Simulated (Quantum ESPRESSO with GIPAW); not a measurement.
# Solid-state NMR of Be3N2 by GIPAW

Wanted: NMR shieldings for each site of Be3N2.

Calculated with Quantum ESPRESSO with GIPAW 8.0dev (patched build); DFT, PBEsol, plane-wave PAW (pslibrary 1.0.0 recipes), scalar-relativistic, GIPAW; a patched development version of the program.

### 1. Set-up

Symmetry: P6_3/mmc, No. 194, hexagonal system. Conventional cell: a = 2.842 Å, b = 2.842 Å, c = 9.747 Å, α = 90.00°, β = 90.00°, γ = 120.00°. Nearest to N lie 5 Be at 1.64 to 1.67 Å. Nearest to N lie 6 Be at 1.81 Å. Be has 3 N at 1.64 Å nearest. Nearest to Be lie 4 N at 1.67 to 1.81 Å. Farther neighbours and most contacts between anions are not listed.

Structure file:

```cif
data_structure
_symmetry_space_group_name_H-M 'P 1'
_symmetry_Int_Tables_number 1
_cell_length_a 2.8417
_cell_length_b 2.8417
_cell_length_c 9.7468
_cell_angle_alpha 90.000
_cell_angle_beta 90.000
_cell_angle_gamma 120.000
_cell_volume 68.16
loop_
_atom_site_label
_atom_site_type_symbol
_atom_site_fract_x
_atom_site_fract_y
_atom_site_fract_z
_atom_site_occupancy
N1 N 0.66667 0.33333 0.75000 1
N2 N 0.33333 0.66667 0.25000 1
N3 N 0.00000 0.00000 0.50000 1
N4 N 0.00000 0.00000 0.00000 1
Be5 Be 0.00000 0.00000 0.75000 1
Be6 Be 0.00000 0.00000 0.25000 1
Be7 Be 0.33333 0.66667 0.42167 1
Be8 Be 0.66667 0.33333 0.92167 1
Be9 Be 0.66667 0.33333 0.57833 1
Be10 Be 0.33333 0.66667 0.07833 1
```

The cell is a computed entry of the Materials Project; it need not be the form that is stable at ambient conditions.

A relaxation of the atoms beforehand (Quantum ESPRESSO with GIPAW) moved none by more than 0.003 Å.

### 2. Self-consistent run

GIPAW is a response on top of the ground state, so the wavefunctions come first. Their errors pass straight into the induced current, hence the tight threshold. No empty states are asked for: the response is solved without them. The mesh has a spacing of 0.29 Å⁻¹ at most. The PAW files were made with ld1.x from the pslibrary 1.0.0 recipes, with GIPAW reconstruction switched on.

Input file scf.in:

```
&control
  calculation = 'scf'
  prefix = 'x'
  outdir = './tmp/'
  pseudo_dir = './'
/
&system
  ibrav = 0
  nat = 10
  ntyp = 2
  ecutwfc = 55
  ecutrho = 340
  nbnd = 16
/
&electrons
  conv_thr = 1.0d-10
  mixing_beta = 0.7
  electron_maxstep = 100
/
ATOMIC_SPECIES
  N 14.007 N.pbesol-n-kjpaw_psl.1.0.0-gipaw.UPF
  Be 9.012 Be.pbesol-n-kjpaw_psl.1.0.0-gipaw.UPF
CELL_PARAMETERS angstrom
  2.84167923 0.00000000 0.00000000
  -1.42083961 2.46096640 0.00000000
  0.00000000 0.00000000 9.74684101
ATOMIC_POSITIONS crystal
  N 0.66666667 0.33333333 0.75000000
  N 0.33333333 0.66666667 0.25000000
  N -0.00000000 -0.00000000 0.50000000
  N -0.00000000 -0.00000000 -0.00000000
  Be 0.00000000 0.00000000 0.75000000
  Be -0.00000000 -0.00000000 0.25000000
  Be 0.33333333 0.66666667 0.42166585
  Be 0.66666667 0.33333333 0.92166585
  Be 0.66666667 0.33333333 0.57833415
  Be 0.33333333 0.66666667 0.07833415
K_POINTS automatic
  9 9 3 0 0 0
```

Run with:

```bash
$ mpirun -np 4 pw.x -nk 4 -in scf.in > scf.out
```

The program printed:

```text
[...]
as large as its charge; the limit is 4.5
     Functions over the limit replaced by smooth ones with the moment of the charge, as mend_augmentation asks: 2
     This moves results (see INPUT_PW). Waves and levels in the save fit builds from 8.0dev_s219 on
     using ibrav=0 with symmetry is DISCOURAGED, use correct ibrav instead

     bravais-lattice index     =            0
     lattice parameter (alat)  =       5.3700  a.u.
     unit-cell volume          =     459.9824 (a.u.)^3
     number of atoms/cell      =           10
     number of atomic types    =            2
     number of electrons       =        32.00
     number of Kohn-Sham states=           16
     kinetic-energy cutoff     =      55.0000  Ry
     charge density cutoff     =     340.0000  Ry
     scf convergence threshold =      1.0E-10
     mixing beta               =       0.7000
     number of iterations used =            8  plain     mixing
     Exchange-correlation= SLA-PW-PSX-PSC
                           (   1   4  10   8   0   0   0)
[...]
N                 5.00    14.00700     N ( 1.00)
     Be                2.00     9.01200     Be( 1.00)

     24 Sym. Ops., with inversion, found (12 have fractional translation)
[...]
number of k points=    24
[...]
Dense  grid:    48757 G-vectors     FFT dimensions: (  32,  32, 120)

     Smooth grid:    25347 G-vectors     FFT dimensions: (  25,  25,  90)

     Check: negative core charge=   -0.000003

     Initial potential from superposition of free atoms

     starting charge      31.9990, renormalised to      32.0000
     Starting wfcs are   40 randomized atomic wfcs

     Self-consistent Calculation

     iteration #  1     ecut=    55.00 Ry     beta= 0.70
     Davidson diagonalization with overlap
     ethr =  1.00E-02,  avg # of iterations =  1.1

     total energy              =    -151.10587825 Ry
     estimated scf accuracy    <       1.45932793 Ry

     iteration #  2     ecut=    55.00 Ry     beta= 0.70
     Davidson diagonalization with overlap
     ethr =  4.56E-03,  avg # of iterations =  4.6

     total energy              =    -151.73430136 Ry
     estimated scf accuracy    <       0.16772387 Ry

     iteration #  3     ecut=    55.00 Ry     beta= 0.70
     Davidson diagonalization with overlap
     ethr =  5.24E-04,  avg # of iterations =  6.2

     total energy              =    -151.80980570 Ry
     estimated scf accuracy    <       0.18147309 Ry

[...]
c_bands: 1 eigenvalues not converged on the other pools
[...]
total energy              =    -151.80950371 Ry
[...]
iteration # 36     ecut=    55.00 Ry     beta= 0.70
     Davidson diagonalization with overlap
     ethr =  1.42E-11,  avg # of iterations =  7.1

     total energy              =    -151.80950371 Ry
     estimated scf accuracy    <       0.00000001 Ry

     iteration # 37     ecut=    55.00 Ry     beta= 0.70
     Davidson diagonalization with overlap
     ethr =  1.42E-11,  avg # of iterations =  6.2

     End of self-consistent calculation
     [one-electron energies left out]

!    total energy              =    -151.80950372 Ry
     total all-electron energy =      -613.476699 Ry
     estimated scf accuracy    <          4.3E-11 Ry

     The total energy is the sum of the following terms:
     one-electron contribution =       4.47711032 Ry
     hartree contribution      =      18.97113724 Ry
     xc contribution           =     -33.22892454 Ry
     ewald contribution        =     -87.46536936 Ry
     one-center paw contrib.   =     -54.56345736 Ry

     convergence has been achieved in  37 iterations
[...]
JOB DONE.
```

Wall time 40 s (4 MPI ranks of Arm Neoverse V1, shared host); peak memory 0.34 GiB; 2.7 min of CPU time.

It converged in 37 cycles to an estimated accuracy of 4e-11 Ry, on 24 irreducible k-points.

### 3. GIPAW: job nmr

The job finds the current that a weak uniform field induces (applied as a long wave, q_gipaw) and the field that this current makes at each nucleus. On atoms with p or d valence electrons much of the paramagnetic part arises close to the nucleus, where the PAW partial waves rebuild the true states. pawproj makes the reconstruction use the PAW data sets' own projectors.

Input file nmr.in:

```
&inputgipaw
  job = 'nmr'
  prefix = 'x'
  tmp_dir = './tmp/'
  restart_mode = 'from_scratch'
  verbosity = 'low'
  q_gipaw = 0.01
  spline_ps = .true.
  conv_threshold = 1.0d-11
  use_nmr_macroscopic_shape = .false.
  pawproj(1) = .true.
  pawproj(2) = .true.
/
```

Run with:

```bash
$ mpirun -np 4 gipaw.x -in nmr.in > nmr.out
```

The program printed:

```text
[banner, memory and clock lines left out]
[a note of our patched build left out]

     Parallelizing q-star over 1 images

     IMPORTANT: XC functional enforced from input :
     Exchange-correlation= PBESOL
                           (   1   4  10   8   0   0   0)
     Any further DFT definition will be discarded
     Please, verify this is what you really want

     In N.pbesol-n-kjpaw_psl.1.0.0-gipaw.UPF the largest augmentation function (projectors 1 and 4, L = 1) is 9.4 times
     as large as its charge; the limit is 4.5
     Functions over the limit replaced by smooth ones with the moment of the charge, as in the saved run: 2

     Check: negative core charge=   -0.000003
[...]
WARNING: some symmetry operations do not permute x, y and z, so the susceptibility and the shape term are
     wrong: all shieldings move alike (in wurtzite BN nosym gave 13 and 6 ppm more at 3 and 6 points an axis).
     Run pw.x with nosym, and raise the mesh until the susceptibility stays

     alpha_pv=     32.7657 eV

     spline_ps is .false., expect some extrapolation errors

     q-space interpolation up to    66.00 Rydberg

     GIPAW job: nmr
     NMR macroscopic correction: no
[...]
Computing the magnetic susceptibility     isolve=0    ethr=  0.1000E-10
     Starting from scratch
     k-point #    1 of    24      pool #  1    cpu time:       0.5
[...]
End of magnetic susceptibility calculation

     f-sum rule (1st term):
           -31.3789          0.0000         -0.0000
             0.0000        -31.3789         -0.0000
            -0.0000         -0.0000        -31.3840

     f-sum rule (2nd term):
            -0.4876          0.0000          0.0000
             0.0000         -0.4876          0.0000
             0.0000         -0.0000         -0.4814

     f-sum rule (should be   -31.8604):
           -31.8664          0.0000         -0.0000
             0.0000        -31.8664         -0.0000
            -0.0000         -0.0000        -31.8654

[... susceptibilities left out ...]
     Contributions to the NMR chemical shifts: -------------------------------

     Macroscopic shape contribution in ppm:                    0.00
             0.0000          0.0000          0.0000
             0.0000          0.0000          0.0000
             0.0000          0.0000          0.0000

     Core contribution in ppm:

     Atom  1  N   pos: (  0.500000  0.288675  2.572469)  core sigma:         235.22
     Atom  2  N   pos: ( -0.000000  0.577350  0.857490)  core sigma:         235.22
     Atom  3  N   pos: (  0.000000  0.000000  1.714979)  core sigma:         235.22
     Atom  4  N   pos: (  0.000000 -0.000000 -0.000000)  core sigma:         235.22
     Atom  5  Be  pos: (  0.000000  0.000000  2.572469)  core sigma:         129.56
     Atom  6  Be  pos: (  0.000000  0.000000  0.857490)  core sigma:         129.56
     Atom  7  Be  pos: ( -0.000000  0.577350  1.446296)  core sigma:         129.56
     Atom  8  Be  pos: (  0.500000  0.288675  3.161275)  core sigma:         129.56
     Atom  9  Be  pos: (  0.500000  0.288675  1.983662)  core sigma:         129.56
     Atom 10  Be  pos: ( -0.000000  0.577350  0.268683)  core sigma:         129.56

     Bare contribution in ppm:

     Atom  1  N   pos: (  0.500000  0.288675  2.572469)  bare sigma:          16.72
[...]
Atom  2  N   pos: ( -0.000000  0.577350  0.857490)  bare sigma:          16.72
[...]
Atom  3  N   pos: (  0.000000  0.000000  1.714979)  bare sigma:          41.42
[...]
Atom  4  N   pos: (  0.000000 -0.000000 -0.000000)  bare sigma:          41.42
[...]
Atom  5  Be  pos: (  0.000000  0.000000  2.572469)  bare sigma:         -30.48
[...]
Atom  6  Be  pos: (  0.000000  0.000000  0.857490)  bare sigma:         -30.48
[...]
Atom  7  Be  pos: ( -0.000000  0.577350  1.446296)  bare sigma:         -25.68
[...]
Atom  8  Be  pos: (  0.500000  0.288675  3.161275)  bare sigma:         -25.68
[...]
Atom  9  Be  pos: (  0.500000  0.288675  1.983662)  bare sigma:         -25.68
[...]
Atom 10  Be  pos: ( -0.000000  0.577350  0.268683)  bare sigma:         -25.68
[...]
Diamagnetic contribution in ppm:

     Atom  1  N   pos: (  0.500000  0.288675  2.572469)  dia sigma:           7.24
[...]
Atom  2  N   pos: ( -0.000000  0.577350  0.857490)  dia sigma:           7.24
[...]
Atom  3  N   pos: (  0.000000  0.000000  1.714979)  dia sigma:           6.79
[...]
Atom  4  N   pos: (  0.000000 -0.000000 -0.000000)  dia sigma:           6.79
[...]
Atom  5  Be  pos: (  0.000000  0.000000  2.572469)  dia sigma:           1.07
[...]
Atom  6  Be  pos: (  0.000000  0.000000  0.857490)  dia sigma:           1.07
[...]
Atom  7  Be  pos: ( -0.000000  0.577350  1.446296)  dia sigma:           0.93
[...]
Atom  8  Be  pos: (  0.500000  0.288675  3.161275)  dia sigma:           0.93
[...]
Atom  9  Be  pos: (  0.500000  0.288675  1.983662)  dia sigma:           0.93
[...]
Atom 10  Be  pos: ( -0.000000  0.577350  0.268683)  dia sigma:           0.93
[...]
Paramagnetic contribution in ppm:

     Atom  1  N   pos: (  0.500000  0.288675  2.572469)  para sigma:         -60.26
[...]
Atom  2  N   pos: ( -0.000000  0.577350  0.857490)  para sigma:         -60.26
[...]
Atom  3  N   pos: (  0.000000  0.000000  1.714979)  para sigma:         -23.25
[...]
Atom  4  N   pos: (  0.000000 -0.000000 -0.000000)  para sigma:         -23.25
[...]
Atom  5  Be  pos: (  0.000000  0.000000  2.572469)  para sigma:         -12.57
[...]
Atom  6  Be  pos: (  0.000000  0.000000  0.857490)  para sigma:         -12.57
[...]
Atom  7  Be  pos: ( -0.000000  0.577350  1.446296)  para sigma:         -10.39
[...]
Atom  8  Be  pos: (  0.500000  0.288675  3.161275)  para sigma:         -10.39
[...]
Atom  9  Be  pos: (  0.500000  0.288675  1.983662)  para sigma:         -10.39
[...]
Atom 10  Be  pos: ( -0.000000  0.577350  0.268683)  para sigma:         -10.39
[...]
Paramagnetic US occ-occ contribution in ppm:

     Atom  1  N   pos: (  0.500000  0.288675  2.572469)  para_oo sigma:          -1.12
[...]
Atom  2  N   pos: ( -0.000000  0.577350  0.857490)  para_oo sigma:          -1.12
[...]
Atom  3  N   pos: (  0.000000  0.000000  1.714979)  para_oo sigma:          -0.44
[...]
Atom  4  N   pos: (  0.000000 -0.000000 -0.000000)  para_oo sigma:          -0.44
[...]
Atom  5  Be  pos: (  0.000000  0.000000  2.572469)  para_oo sigma:          -0.05
[...]
Atom  6  Be  pos: (  0.000000  0.000000  0.857490)  para_oo sigma:          -0.05
[...]
Atom  7  Be  pos: ( -0.000000  0.577350  1.446296)  para_oo sigma:          -0.05
[...]
Atom  8  Be  pos: (  0.500000  0.288675  3.161275)  para_oo sigma:          -0.05
[...]
Atom  9  Be  pos: (  0.500000  0.288675  1.983662)  para_oo sigma:          -0.05
[...]
Atom 10  Be  pos: ( -0.000000  0.577350  0.268683)  para_oo sigma:          -0.05
[...]
Paramagnetic US L_R Q_R contribution in ppm:

     Atom  1  N   pos: (  0.500000  0.288675  2.572469)  para_lq sigma:         -50.29
[...]
Atom  2  N   pos: ( -0.000000  0.577350  0.857490)  para_lq sigma:         -50.29
[...]
Atom  3  N   pos: (  0.000000  0.000000  1.714979)  para_lq sigma:         -50.98
[...]
Atom  4  N   pos: (  0.000000 -0.000000 -0.000000)  para_lq sigma:         -50.98
[...]
Atom  5  Be  pos: (  0.000000  0.000000  2.572469)  para_lq sigma:          -3.34
[...]
Atom  6  Be  pos: (  0.000000  0.000000  0.857490)  para_lq sigma:          -3.34
[...]
Atom  7  Be  pos: ( -0.000000  0.577350  1.446296)  para_lq sigma:          -3.04
[...]
Atom  8  Be  pos: (  0.500000  0.288675  3.161275)  para_lq sigma:          -3.04
[...]
Atom  9  Be  pos: (  0.500000  0.288675  1.983662)  para_lq sigma:          -3.04
[...]
Atom 10  Be  pos: ( -0.000000  0.577350  0.268683)  para_lq sigma:          -3.04
[...]
Total NMR chemical shifts in ppm: ---------------------------------------
     (adopting the Simpson convention for anisotropy and asymmetry)-----------

     Atom  1  N   pos: (  0.500000  0.288675  2.572469)  Total sigma:         147.51
           115.9800          0.0000          0.0000
             0.0000        115.9800         -0.0000
             0.0000          0.0000        210.5800

     N       1    anisotropy:     94.60    eta:    0.0000
[...]
Atom  2  N   pos: ( -0.000000  0.577350  0.857490)  Total sigma:         147.51
[... its tensor is left out ...]
     Atom  3  N   pos: (  0.000000  0.000000  1.714979)  Total sigma:         208.76
           201.5474          0.0000         -0.0000
             0.0000        201.5474         -0.0000
            -0.0000         -0.0000        223.1862

     N       3    anisotropy:     21.64    eta:    0.0000
[...]
Atom  4  N   pos: (  0.000000 -0.000000 -0.000000)  Total sigma:         208.76
[... its tensor is left out ...]
     Atom  5  Be  pos: (  0.000000  0.000000  2.572469)  Total sigma:          84.18
            87.1444          0.0000          0.0000
             0.0000         87.1444         -0.0000
            -0.0000         -0.0000         78.2605

     Be      5    anisotropy:     -8.88    eta:    0.0000
[...]
Atom  6  Be  pos: (  0.000000  0.000000  0.857490)  Total sigma:          84.18
[... its tensor is left out ...]
     Atom  7  Be  pos: ( -0.000000  0.577350  1.446296)  Total sigma:          91.33
            88.5482         -0.0000         -0.0000
            -0.0000         88.5482          0.0000
            -0.0000          0.0000         96.8818

     Be      7    anisotropy:      8.33    eta:    0.0000
[...]
Atom  8  Be  pos: (  0.500000  0.288675  3.161275)  Total sigma:          91.33
[... its tensor is left out ...]
     Atom  9  Be  pos: (  0.500000  0.288675  1.983662)  Total sigma:          91.33
[... its tensor is left out ...]
     Atom 10  Be  pos: ( -0.000000  0.577350  0.268683)  Total sigma:          91.33
[... its tensor is left out ...]
```

Wall time 2.9 min (4 MPI ranks); peak memory 0.29 GiB; 11 min of CPU time.

The f-sum rule is met to 0.0060 of 31.9 (0.02 %). Converged shieldings require that this miss be small, but a small miss does not prove them. gipaw.x warns that with these symmetry operations the susceptibility and the shape term are unreliable; the other terms are not touched. This build smooths some augmentation functions of the files as it reads them, which, it says, moves results; by how much was not measured here.

From the symmetric part of each tensor, with principal values σ11 ≤ σ22 ≤ σ33: σ_iso is their mean, the span is σ33 − σ11 and the skew 3(σ_iso − σ22)/span. (gipaw.x prints an anisotropy in another convention.)

```tsv
site	atom no.	atoms in cell	σ_iso (ppm)	span (ppm)	skew
N(1)	1	2	147.5	94.6	1.00
N(2)	3	2	208.8	21.6	1.00
Be(1)	5	2	84.18	8.88	-1.00
Be(2)	7	4	91.33	8.33	1.00
```

The macroscopic shape term is switched off. For a spherical sample the valence susceptibility of this run would add about 7 ppm to every site, a rough estimate, since the susceptibility converges slowly and lacks part of the PAW terms, above all in hexagonal and trigonal cells. Differences within the crystal don't depend on it, but shieldings of different compounds can't be compared to better than a few ppm without it.

An axis of order three or more runs through N(1), N(2), Be(1) and Be(2), so two principal values coincide and the skew is ±1. In this run the largest span is that of N(1) (site symmetry -6m2), with principal values 116.0, 116.0 and 210.6 ppm.

How the isotropic values are made up (ppm). The core part is that of the free atom's core; bare is the current of the smooth valence states; the last two are what the PAW spheres add to the diamagnetic and the paramagnetic current:

```tsv
site	core	bare	reconstruction, dia	reconstruction, para
N(1)	235.2	16.7	7.2	-111.7
N(2)	235.2	41.4	6.8	-74.7
Be(1)	129.6	-30.5	1.1	-16.0
Be(2)	129.6	-25.7	0.9	-13.5
```

9Be also has a quadrupolar coupling here. It is not given: on PAW files the efg job of this gipaw.x leaves out the augmentation charge of neighbouring atoms and can miss by tens of per cent.

### 4. Sites, surroundings and shifts

Covalently bonded atoms count as neighbours within 1.18 times the sum of their radii. Otherwise a cation's neighbours lie within 1.2 times its shortest bond (1.3 for large cations, each anion's radius taken off where they differ), and an anion's are the cations that count it.

```tsv
site	atom no.	atoms in cell	surroundings	bonds (Å)	σ_iso (ppm)
N(1)	1	2	bound to Be5	1.64 to 1.67	147.5
N(2)	3	2	bound to Be6	1.810	208.8
Be(1)	5	2	BeN3	1.641	84.18
Be(2)	7	4	BeN4	1.67 to 1.81	91.33
```

By surroundings the N shieldings are 5-coordinate: 147.5; 6-coordinate: 208.8 ppm. By surroundings the Be shieldings are 3-coordinate: 84.18; 4-coordinate: 91.33 ppm.

Simulated spectrum: 15N MAS at 60 kHz, 9.4 T (40.6 MHz), lines broadened by 1 ppm; the axis counts ppm from the isotropic position of N(2), as −Δσ; rigid lattice, with dipolar and J couplings left out. Its lines over 1.5 % of the strongest:

```tsv
offset (ppm)	area
61.2	1.00
0.0	1.00
```

At this broadening the 2 isotropic lines are resolved.

### 5. Results

```json
{
  "15N shielding without shape term": "147.5, 208.8 ppm",
  "9Be shielding without shape term": "84.18, 91.33 ppm"
}
```

15N has 2 sites, in the ratio 1:1: N(1) (bound to Be5) at a shielding of 147.5 and N(2) (bound to Be6) at a shielding of 208.8 ppm, shape term left out. A shift needs a reference, δ = σ_ref − σ, fixed on measured compounds; for 15N of this kind at this level too few were at hand, or they scattered too widely about a line, so none is given. No sound run at another cutoff or mesh is at hand, so convergence rests on the f-sum rule and on experience with these files. This build of gipaw.x prints that it is not audited and that its numbers are no references by themselves. It also reports spline_ps as false although the input sets it; why was not traced. pw.x warned of eigenvalues not converged in some cycles of 3 ground-state runs, which then met the threshold.

[Banner, clock, file and message-heading lines were taken out of the pw.x and gipaw.x logs.]

[Logs are printed without paths, hosts, clocks, repeated set-up lines and the standing remarks that a program may print on its own settings, such as how far it seeks lower states.]

[Hosts, paths, dates, database ids (printed as entryN), source tags and the programs' standing remarks are cut or masked in the printed files.]

[Where no reference line passes its bar on scatter, no shift is given, so a measured shift of this compound may stand uncompared.]
